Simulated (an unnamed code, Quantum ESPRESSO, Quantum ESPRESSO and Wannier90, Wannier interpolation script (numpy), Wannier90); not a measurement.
# Ni: intrinsic Hall effects

How large a transverse current does the Berry curvature of Ni drive, and how does it follow the filling?

Main program and level: Quantum ESPRESSO and Wannier90; PBE, plane waves, spinors with spin–orbit coupling; Wannier interpolation.

**What experiment says.** Anomalous Hall conductivity: -646 S/cm (counted along the magnetisation); bulk nickel, as quoted in X. Wang, D. Vanderbilt, J. R. Yates and I. Souza, arXiv:0708.0858 (2007), Table II.

Most raw output is cut from this account.

### 1. Set-up

Symmetry: Fm-3m, No. 225, cubic system. The conventional cell has a = 3.524 Å, b = 3.524 Å, c = 3.524 Å, α = 90.00°, β = 90.00°, γ = 90.00°. Ni has 12 Ni at 2.49 Å nearest.

The cell is taken from the Crystallography Open Database. 

### 2. The state with spin–orbit coupling

Anomalous and spin Hall currents need spin–orbit coupling here, so the states are spinors from the start. The run fixes the density and the energy scale for the windows of the Wannier step. With the coupling on, the direction of the moments lowers the symmetry and decides which components may be finite.

Starting order: parallel moments, majority spin along (0.58, 0.58, 0.58).

Contents of scf.in:

```
&control
  calculation = 'scf', prefix = 'w', outdir = './tmp', pseudo_dir = './pseudo'
/
&system
  ibrav = 0, nat = 1, ntyp = 1
  ecutwfc = 83
  occupations = 'smearing', smearing = 'fd', degauss = 0.003675
  nbnd = 29
  noncolin = .true., lspinorb = .true.
  starting_magnetization(1) = 0.067, angle1(1) = 54.7356, angle2(1) = 45.0000
/
&electrons
  conv_thr = 1e-09, mixing_beta = 0.4, mixing_mode = 'plain', electron_maxstep = 100
/
CELL_PARAMETERS angstrom
 0.00000000 1.76193500 1.76193500
 1.76193500 0.00000000 1.76193500
 1.76193500 1.76193500 0.00000000
ATOMIC_SPECIES
 Ni 1.0 Ni.upf
ATOMIC_POSITIONS crystal
 Ni 0.00000000 0.00000000 0.00000000
K_POINTS automatic
 10 10 10 0 0 0
```

Run with:

```console
$ OMP_NUM_THREADS=1 mpirun -n 4 pw.x -nk 4 -in scf.in > scf.out
```

The job ended after 55 s (4 MPI ranks of Arm Neoverse N1, shared host).

Numbers from this step:

| Item | Value |
| --- | --- |
| Fermi energy | 18.50 eV |
| magnetization | 0.42, 0.42, 0.42 μB |
| absolute magnetization | 0.82 μB |

Spin moment in the sphere by atom:

| atom | x (μB) | y (μB) | z (μB) | size |
| --- | --- | --- | --- | --- |
| Ni1 | 0.441 | 0.441 | 0.441 | 0.764 |

The run ends ferromagnetic, in the typed pattern.

### 3. Reference path

A path that lies mostly off the mesh serves as the test of the interpolation.

Contents of bands.in:

```
&control
  calculation = 'bands', prefix = 'w', outdir = './tmp', pseudo_dir = './pseudo', verbosity = 'low'
/
&system
  ibrav = 0, nat = 1, ntyp = 1
  ecutwfc = 83
  occupations = 'smearing', smearing = 'fd', degauss = 0.003675
  nbnd = 29
  noncolin = .true., lspinorb = .true.
  starting_magnetization(1) = 0.067, angle1(1) = 54.7356, angle2(1) = 45.0000
/
&electrons
  conv_thr = 1e-09, mixing_beta = 0.4, mixing_mode = 'plain', electron_maxstep = 100, diago_full_acc = .true.
/
CELL_PARAMETERS angstrom
 0.00000000 1.76193500 1.76193500
 1.76193500 0.00000000 1.76193500
 1.76193500 1.76193500 0.00000000
ATOMIC_SPECIES
 Ni 1.0 Ni.upf
ATOMIC_POSITIONS crystal
 Ni 0.00000000 0.00000000 0.00000000
K_POINTS crystal_b
6
 0.00000000 0.00000000 0.00000000 10
 0.50000000 0.00000000 0.50000000 10
 0.62500000 0.25000000 0.62500000 10
 0.37500000 0.37500000 0.75000000 10
 0.00000000 0.00000000 0.00000000 10
 0.50000000 0.50000000 0.50000000 10
```

Run with:

```console
$ OMP_NUM_THREADS=1 mpirun -n 4 pw.x -nk 4 -in bands.in > bands.out
```

The job ended after 18 s (4 MPI ranks).

### 4. States on the Wannier mesh

This interface needs every point of a uniform mesh, without symmetry, and many empty states for the outer window.

Contents of nscf.in:

```
&control
  calculation = 'nscf', prefix = 'w', outdir = './tmp', pseudo_dir = './pseudo', verbosity = 'low'
/
&system
  ibrav = 0, nat = 1, ntyp = 1
  ecutwfc = 83
  occupations = 'smearing', smearing = 'fd', degauss = 0.003675
  nbnd = 46
  noncolin = .true., lspinorb = .true.
  starting_magnetization(1) = 0.067, angle1(1) = 54.7356, angle2(1) = 45.0000
  nosym = .true., noinv = .true.
/
&electrons
  conv_thr = 1e-09, mixing_beta = 0.4, mixing_mode = 'plain', electron_maxstep = 100, diago_full_acc = .true.
/
CELL_PARAMETERS angstrom
 0.00000000 1.76193500 1.76193500
 1.76193500 0.00000000 1.76193500
 1.76193500 1.76193500 0.00000000
ATOMIC_SPECIES
 Ni 1.0 Ni.upf
ATOMIC_POSITIONS crystal
 Ni 0.00000000 0.00000000 0.00000000
K_POINTS crystal
343
 0.0000000000 0.0000000000 0.0000000000 0.00291545
 0.0000000000 0.0000000000 0.1428571429 0.00291545
 0.0000000000 0.0000000000 0.2857142857 0.00291545
 ... (the rest of the uniform mesh)
```

Run with:

```console
$ OMP_NUM_THREADS=1 mpirun -n 4 pw.x -nk 4 -in nscf.in > nscf.out
```

It took 2.6 min on 4 MPI ranks.

### 5. The interface to Wannier90

Overlaps between neighbouring points give spreads and the position operator; the spin matrices serve the spin current.

Contents of pw2wan.in:

```
&inputpp
  outdir = './tmp', prefix = 'w', seedname = 'w'
  write_mmn = .true., write_amn = .true., write_spn = .true., spn_formatted = .true., write_uHu = .true.
/
```

Run with:

```console
$ OMP_NUM_THREADS=1 mpirun -n 4 pw2wannier90.x -in pw2wan.in > pw2wannier90.out
```

The job ended after 2 min (4 MPI ranks; 8 min of CPU time).

### 6. Wannier90

The subspace is chosen for smoothness across the zone with the frozen states kept; with no localisation steps the functions are the projections of the trial orbitals on that subspace.

Contents of w.win:

```
num_wann = 18
num_bands = 38
exclude_bands = 1-8
dis_win_max = 59.91
dis_froz_max = 21.5
dis_num_iter = 100
dis_conv_tol = 1e-7
dis_mix_ratio = 0.8
num_iter = 0
conv_tol = 1e-6
conv_window = 4
num_print_cycles = 50
guiding_centres = true
spinors = true
spn_formatted = true
write_u_matrices = true
begin projections
f=0.000000,0.000000,0.000000:s;p;d
end projections
begin unit_cell_cart
ang
 0.00000000 1.76193500 1.76193500
 1.76193500 0.00000000 1.76193500
 1.76193500 1.76193500 0.00000000
end unit_cell_cart
begin atoms_frac
Ni 0.00000000 0.00000000 0.00000000
end atoms_frac
mp_grid = 7 7 7
begin kpoints
 0.0000000000 0.0000000000 0.0000000000
 0.0000000000 0.0000000000 0.1428571429
 0.0000000000 0.0000000000 0.2857142857
 ... (the rest of the uniform mesh)
end kpoints
```

Run with:

```console
$ OMP_NUM_THREADS=1 mpirun -n 4 wannier90.x w > wannier90.out
```

This step gave:

```
gauge-invariant spread : 10.50 Å²
diagonal spread        : 4.12e-5 Å²
off-diagonal spread    : 9.628 Å²
total spread           : 20.13 Å²
```

### 7. Check of the interpolation

Before any sum the model is held against the path.

Contents of w.win:

```
(the same file with)
geninterp = true
```

Run with:

```console
$ OMP_NUM_THREADS=1 postw90.x w > geninterp.out
```

Wannier model against the run's bands. The electronic bands at the labelled points (eV, zero at the Fermi level; # counts the bands kept):

| point | #7 | #8 | #9 | #10 | #11 | #12 |
| --- | --- | --- | --- | --- | --- | --- |
| Γ | -1.69 | -1.63 | -1.34 | -1.34 | -0.64 | -0.64 |
| halfway | -1.70 | -1.39 | -1.03 | -0.80 | -0.74 | -0.28 |
| X | -0.59 | 0.09 | 0.38 | 0.44 | 2.06 | 2.13 |
| halfway | -0.70 | -0.47 | -0.08 | 0.34 | 3.37 | 3.52 |
| U | -1.21 | -0.88 | -0.48 | 0.14 | 5.77 | 6.00 |
| halfway | -1.49 | -0.80 | -0.77 | 0.22 | 6.32 | 6.53 |
| K | -1.21 | -0.88 | -0.48 | 0.14 | 5.77 | 6.00 |
| halfway | -1.82 | -1.69 | -1.11 | -0.97 | -0.56 | 0.26 |
| Γ | -1.69 | -1.63 | -1.34 | -1.34 | -0.64 | -0.64 |
| halfway | -1.62 | -1.41 | -1.35 | -1.24 | -0.56 | -0.46 |
| L | -0.78 | -0.68 | -0.35 | -0.27 | 0.14 | 0.22 |

The same for DFT:

| point | #7 | #8 | #9 | #10 | #11 | #12 |
| --- | --- | --- | --- | --- | --- | --- |
| Γ | -1.69 | -1.63 | -1.34 | -1.34 | -0.64 | -0.64 |
| X | -0.59 | 0.09 | 0.38 | 0.45 | 2.27 | 2.33 |
| U | -1.21 | -0.88 | -0.49 | 0.14 | 5.57 | 5.81 |
| K | -1.21 | -0.88 | -0.49 | 0.14 | 5.57 | 5.81 |
| Γ | -1.69 | -1.63 | -1.34 | -1.34 | -0.64 | -0.64 |
| L | -0.79 | -0.69 | -0.47 | -0.39 | 0.13 | 0.22 |

Numbers from this step:

```
miss along the path near the Fermi energy, r.m.s.  : 0.0179 eV
miss along the path near the Fermi energy, largest : 0.1822 eV
```

### 8. Hall conductivity by postw90

postw90 sums the same curvature point by point at zero temperature, here on a coarse mesh as a check of size and sign.

Contents of w.win:

```
(the same file with)
berry = true
berry_task = ahc
berry_kmesh = 35 35 35
berry_curv_adpt_kmesh = 3
berry_curv_adpt_kmesh_thresh = 200
fermi_energy_min = 17.5048
fermi_energy_max = 19.5048
fermi_energy_step = 0.1
```

Run with:

```console
$ OMP_NUM_THREADS=1 mpirun -n 4 postw90.x w > ahc.out
```

T = 0 K, mesh [35, 35, 35]. The anomalous Hall conductivity, yz = zx = xy by shift of the Fermi energy, zero at the Fermi energy typed for the model:

| shift of the Fermi energy (eV) | anomalous Hall conductivity, yz = zx = xy (S/cm) |
| --- | --- |
| -1.000 | -874 |
| -0.900 | -1089 |
| -0.800 | -929 |
| -0.700 | -1324 |
| -0.600 | -537 |
| -0.500 | -228 |
| -0.400 | -115 |
| -0.300 | 6 |
| -0.200 | 230 |
| -0.100 | 710 |
| 0.000 | 622 |
| 0.100 | 846 |
| 0.200 | 678 |
| 0.300 | 569 |
| 0.400 | 295 |
| 0.500 | 152 |
| 0.600 | 120 |
| 0.700 | 103 |
| 0.800 | 80.4 |
| 0.900 | 66.2 |
| 1.000 | 58.7 |

The scan is centred on the Fermi energy typed for the model. At zero temperature and on this coarse mesh it is a rough check: at zero shift it gives (622, 622, 622) S/cm, and the dense sum at 300 K, made further on, gives (1220, 1220, 1220) at a Fermi energy moved by +15 meV. The two lie far apart, so the check confirms nothing.

### 9. Orbital magnetisation by postw90

The orbital magnetisation comes from the same model with one more set of matrix elements.

Contents of w.win:

```
(the same file with)
berry = true
berry_task = morb
berry_kmesh = 42 42 42
fermi_energy = 18.5048
```

Run with:

```console
$ OMP_NUM_THREADS=1 mpirun -n 4 postw90.x w > morb.out
```

M_orb = (-0.0314, -0.0314, -0.0314) μB a cell, in postw90's sign (it counts the electron's negative charge, so orbital angular momentum parallel to the spin gives a negative number along the spin axis). The atom-centred orbital moment of the model is 0.057 μB; the modern theory also counts itinerant currents.

### 10. Interpolation on dense meshes

Now the model is summed over the zone. Several meshes show the convergence; the finer ones use the symmetry of the state to skip equivalent points.

A script takes Wannier90's subspace and gauge as they are, with no iterations of its own, and reads the exact spin matrices. Pairs of states closer than 0.02 eV are damped in the spin and orbital sums (the key broadening serves the optics alone). Meshes are rounded to multiples of the Wannier mesh, and the results are averaged over the point group, which imposes its zeros and equalities. Vectors are given as (σ_yz, σ_zx, σ_xy). The axis is that of the majority spin, which the programs print as a positive magnetization (up less down electrons); the magnetic moment of electrons points against their spin, so papers that count along it give the other sign.

Contents of berry.in:

```
seed = w
model = wannier90
reduce_mesh = true
fermi_energy = 18.50483
temperature = 300
threads = 4
electrons = 10
moments = 0.441 0.441 0.441
meshes = 49 49 49  105 105 105  154 154 154
outer_window = 9.16 59.91
frozen_window = 9.16 21.5
broadening = 0.2
plane = -0.5 -0.0 -0.5  1 0 0  0 0 1
plane_points = 61
node_window = 0.2
node_mesh = 14
```

Run with:

```console
$ python berry.py berry.in
```

Elapsed: 3.6 min, on 4 threads; peak memory 0.39 GiB.

The model follows the run's bands within 1.5 eV of the Fermi energy to 18 meV r.m.s. and 182 meV at worst, inside the 50 and 400 meV that were set as limits.

On the meshes from coarse to fine the Hall conductivity along the spin axis at 300 K reads 2093, 2218 and 2112 S/cm. The last step changes it by about 5 %.

T = 300 K, mesh [154, 154, 154]. The anomalous Hall conductivity, yz = zx = xy by shift of the Fermi energy, zero at the neutral filling:

| shift of the Fermi energy (eV) | anomalous Hall conductivity, yz = zx = xy (S/cm) |
| --- | --- |
| -1.50 | -333 |
| -1.40 | -178 |
| -1.35 | -209 |
| -1.25 | -353 |
| -1.20 | -435 |
| -1.10 | -780 |
| -1.00 | -1085 |
| -0.95 | -1206 |
| -0.85 | -1485 |
| -0.75 | -1494 |
| -0.70 | -1235 |
| -0.60 | -498 |
| -0.55 | -335 |
| -0.45 | -159 |
| -0.35 | 1.8 |
| -0.30 | 101 |
| -0.20 | 398 |
| -0.10 | 938 |
| -0.05 | 1223 |
| 0.00 | 1220 |
| 0.05 | 1035 |
| 0.10 | 896 |
| 0.20 | 741 |
| 0.30 | 529 |
| 0.35 | 415 |
| 0.45 | 200 |
| 0.55 | 138 |
| 0.60 | 122 |
| 0.70 | 97.2 |
| 0.75 | 87.7 |
| 0.85 | 72.6 |
| 0.95 | 61.2 |
| 1.00 | 56.5 |
| 1.10 | 48.5 |
| 1.20 | 42.1 |
| 1.25 | 39.4 |
| 1.35 | 34.6 |
| 1.40 | 32.6 |
| 1.50 | 28.8 |

Sign(Ω) log10(1 + |Ω|/Å²), Ω along x of the filled states over k along [1.0, 0.0, 0.0] and k along [0.0, 0.0, 1.0].

Ten even steps from '0' (-1.50) to '9' (0.83), each cell a mean:
```
663555666666668866666666554466
865556666666677666666655541668
666566666666656744776666620866
666666666666656666886666830566
666666666666666666666666644666
666666666666666666666666665666
666666666666666666666666666666
666666666666666666666666646766
666666666666666666666666636766
776776666666666666666666669677
766666666666666666666666665667
766566666666666666666666666667
776966666666666666666666677677
667636666666666666666666666666
667646666666666666666666666666
666666666666666666666666666666
666566666666666666666666666666
666446666666666666666666666666
665038666688666656666666666666
668026666677447656666666665666
866145556666666776666666655568
664455666666668866666666555366
```
Columns: k along [1.0, 0.0, 0.0] from -0.5 to 0.5; rows upwards: k along [0.0, 0.0, 1.0] from -0.5 to 0.5.

Touching points found near the Fermi energy:

| k1 | k2 | k3 | lower band of the model | E - EF (eV) | Chern number (0: line or unresolved) |
| --- | --- | --- | --- | --- | --- |
| -0.1022 | -1.00e-4 | -0.3666 | 11 | -0.03 | 0 |
| -1.00e-4 | -0.3666 | -0.1022 | 11 | -0.03 | 0 |
| -0.3666 | -0.1022 | -1.00e-4 | 11 | -0.03 | 0 |
| 1.00e-4 | 0.1022 | 0.3666 | 11 | -0.03 | 0 |
| 0.3666 | 1.00e-4 | 0.1022 | 11 | -0.03 | 0 |
| 1.00e-4 | 0.3666 | 0.1022 | 11 | -0.03 | 0 |
| -0.3664 | -0.3664 | 0.0091 | 10 | -0.042 | -1 |
| -0.3664 | 0.0091 | -0.3664 | 10 | -0.042 | -1 |
| 0.0091 | -0.3664 | -0.3664 | 10 | -0.042 | -1 |
| 0.3748 | 0.0021 | 0.3748 | 11 | 0.036 | 1 |
| 0.3748 | 0.3748 | 0.0021 | 11 | 0.036 | 1 |
| 0.0021 | 0.3748 | 0.3748 | 11 | 0.036 | 1 |
| -0.4003 | -0.3769 | -0.0227 | 9 | -0.041 | 1 |
| -0.0227 | -0.3769 | -0.4003 | 9 | -0.041 | 0 |
| -0.3769 | -0.0227 | -0.4003 | 9 | -0.041 | 0 |
| -0.0227 | -0.4003 | -0.3769 | 9 | -0.041 | 1 |
| -0.4003 | -0.0227 | -0.3769 | 9 | -0.041 | 1 |
| -0.3769 | -0.4003 | -0.0227 | 9 | -0.041 | 1 |
| -0.3748 | -0.0021 | -0.3748 | 11 | 0.036 | -1 |
| -0.0021 | -0.3748 | -0.3748 | 11 | 0.036 | -1 |
| -0.3748 | -0.3748 | -0.0021 | 11 | 0.036 | -1 |
| -0.1022 | -0.3666 | -1.00e-4 | 11 | -0.03 | 0 |
| -1.00e-4 | -0.1022 | -0.3666 | 11 | -0.03 | 0 |
| 0.3666 | 0.1022 | 1.00e-4 | 11 | -0.03 | 0 |
| 0.4784 | -0.4776 | -0.4776 | 10 | 0.15 | 0 |
| -0.4776 | -0.4776 | 0.4784 | 10 | 0.15 | 0 |
| -0.4776 | 0.4784 | -0.4776 | 10 | 0.15 | 0 |
| 0.1022 | 1.00e-4 | 0.3666 | 11 | -0.03 | 0 |

### 11. Spin Hall conductivity by postw90

postw90 gives one component by its own formula, as a check of size and sign.

Contents of w.win:

```
(the same file with)
berry = true
berry_task = shc
shc_method = qiao
berry_kmesh = 42 42 42
shc_alpha = 1
shc_beta = 2
shc_gamma = 3
kubo_adpt_smr = false
kubo_smr_fixed_en_width = 0.1
fermi_energy_min = 17.5048
fermi_energy_max = 19.5048
fermi_energy_step = 0.1
```

Run with:

```console
$ OMP_NUM_THREADS=1 mpirun -n 4 postw90.x w > shc.out
```

The component asked for, z:xy, has its spin off the axis of the moments.

T = 0 K, mesh [42, 42, 42]. Table of spin Hall conductivity, z:xy by shift of the Fermi energy, zero at the Fermi energy typed for the model:

| shift of the Fermi energy (eV) | spin Hall conductivity, z:xy ((hbar/e) S/cm) |
| --- | --- |
| -1.000 | 122 |
| -0.900 | 408 |
| -0.800 | 782 |
| -0.700 | 1159 |
| -0.600 | 600 |
| -0.500 | 470 |
| -0.400 | 471 |
| -0.300 | 685 |
| -0.200 | 638 |
| -0.100 | 870 |
| 0.000 | 1074 |
| 0.100 | 1205 |
| 0.200 | 1189 |
| 0.300 | 468 |
| 0.400 | 298 |
| 0.500 | 187 |
| 0.600 | 135 |
| 0.700 | 113 |
| 0.800 | 88.3 |
| 0.900 | 74.5 |
| 1.000 | 62.1 |

The scan is centred on the Fermi energy typed for the model. At zero temperature and on this coarse mesh it is a rough check: at zero shift it gives 1074, and the dense sum at 300 K gave 1699 for this component. The two also damp close pairs of states differently (0.1 and 0.02 eV), which matters where spin–orbit splittings are that small.

### 12. By hand

The volume an atom is 10.94 Å³, and its cube root, d = 2.22 Å, serves as a length scale. One conductance quantum over that length gives (e²/h)/d = 3.874×10⁻⁵ S / 2.22×10⁻⁸ cm = 1745 S/cm. The computed 2112 S/cm is 1.21 of that. For a sample with a resistivity of 50 μΩ cm (σ = 2×10⁴ S/cm, a value assumed for the example) the Hall angle would be 2112/20000 = 11 %.

### 13. Outcome

```yaml
state: ferromagnetic
anomalous_hall_conductivity_at_300_k_yz_zx_xy: 1220, 1220, 1220 S/cm
anomalous_nernst_conductivity_at_300_k: 1.6, 1.6, 1.6 A/(m K), in doubt
wannier_functions: 18, miss along the path 18 meV r.m.s. near the Fermi energy
```

**Reading.** At 300 K the intrinsic Hall conductivity along the spin axis is 2112 S/cm. In doubt: the Nernst value (not converged in the mesh). A shift of the Fermi energy by ±0.1 eV moves the largest component between 896 and 1223 S/cm. The curvature is concentrated in small spots (up to 36330 Å² on the map), which is why the sums need dense meshes. The search found 13 touching points with a Chern number within 0.2 eV of the Fermi energy; their charges sum to +1, so the list is not whole. No headline spin Hall value is taken, since the listed components don't have their spin along these moments. Only the intrinsic part is computed; wherever there are carriers, scattering adds side-jump and skew parts of either sign. The typed magnetic state was kept.

Computed beside measured (counted along the magnetisation):

| run | computed (S/cm) | measured | ratio |
| --- | --- | --- | --- |
| PBE | -2112 | -646 | 3.27 |

Verdict: The last run gives 3.27 of the measured value, a clear miss. The cited paper computes -2203 S/cm itself, close to the value here, so the miss is not peculiar to this run. The direction of the moments in the measurement isn't matched here. Measured values hold side-jump and skew-scattering parts, disorder and temperature, and differ between samples; the intrinsic part is sensitive to where the functional puts states near the Fermi energy.

[Logs and program files are shortened in this print: banners, set-up blocks, solver, clock and traceback lines can be left out without a mark of their own.]

[Logs are printed without paths, hosts, clocks, repeated set-up lines and the standing remarks that a program may print on its own settings, such as how far it seeks lower states.]

[Hosts, paths, dates, database ids (printed as entryN), source tags and the programs' standing remarks are cut or masked in the printed files.]

[Where a cell is said to come from a database of computed structures, the database is the Materials Project.]

[Lattice constants of own cells that a recipe calls measured were typed without a cited source.]

[This study's Quantum ESPRESSO runs used version 7.5.]
